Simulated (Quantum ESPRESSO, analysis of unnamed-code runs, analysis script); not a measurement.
## MgAl2C2 (P-3m1):P_C, transition levels from a 90-atom cell (Quantum ESPRESSO)

The cell holds 90 atoms: 18 Mg, 36 Al, 35 C and 1 P. Its edges and angles: a = 10.124 Å, b = 10.124 Å, c = 11.545 Å, α = 90.0°, β = 90.0°, γ = 120.0°. It derives from MgAl2C2 (space group P-3m1). Nearest the centre at fractional (0.556, 0.444, 0.365): P45 at 0.23 Å, Al43 at 2.22 Å, Al33 at 2.22 Å, Al73 at 2.22 Å, Al42 at 2.26 Å, Mg46 at 2.67 Å, Mg76 at 2.67 Å, Mg86 at 2.67 Å.

```yaml
method: Quantum ESPRESSO plane-wave DFT, PBEsol, GBRV 1.5 PBEsol potentials; relaxation of all atoms of a defect supercell (and 4 further levels or steps)
program: Quantum ESPRESSO 7.5 and analysis script
settings_of_one_run: k points one point (1/4, 1/4, 1/4), cutoff 544.228 eV, 221 bands, valence Al: 3.0, C: 4.0, Mg: 10.0, P: 5.0 e, potential kinds Al: us, C: us, Mg: us, P: us, pp set GBRV 1.5 PBEsol, ecut scale 0.9, cell from relaxed with Quantum ESPRESSO at this level in an earlier run
cost: 6 runs, 71 min in all on 4 MPI ranks of Arm Neoverse V2, shared host (the runs of this entry)
notes: The program’s warnings: the system is metallic, specify occupations. Of the steps between neighbouring charges, (+1/0) (1.79 eV) lies outside the gap. Where such a step puts a carrier into a host band, it costs more at these k-points than at the band edge (no band-filling term is applied), and its value means little; where the carrier stays bound, the too small gap or a large relaxation puts the step outside. Keep in mind: PBEsol makes the gap too small and tends to spread out bound carriers; force components of up to 0.14 eV/Å remain in a run at the final settings.
gap_of_the_host: 1.70 eV
formation_energy_at_charge_plus_1_fermi_level_at_the_valence_top_the_exchanged_atoms_from_their_elements: -0.53 eV
```

With Quantum ESPRESSO, P_C has no stable level inside the gap between charges 0 and +1 (the lowest state changes at (+1/0) 1.79 eV), in a gap of 1.70 eV. The largest correction, 0.167 eV at charge +1, is 0.099 eV from the point charge and 0.068 eV from the shift.

[Logs are printed without paths, hosts, clocks, repeated set-up lines and the standing remarks that a program may print on its own settings, such as how far it seeks lower states.]

[Hosts, paths, dates, database ids (printed as entryN), source tags and the programs' standing remarks are cut or masked in the printed files.]
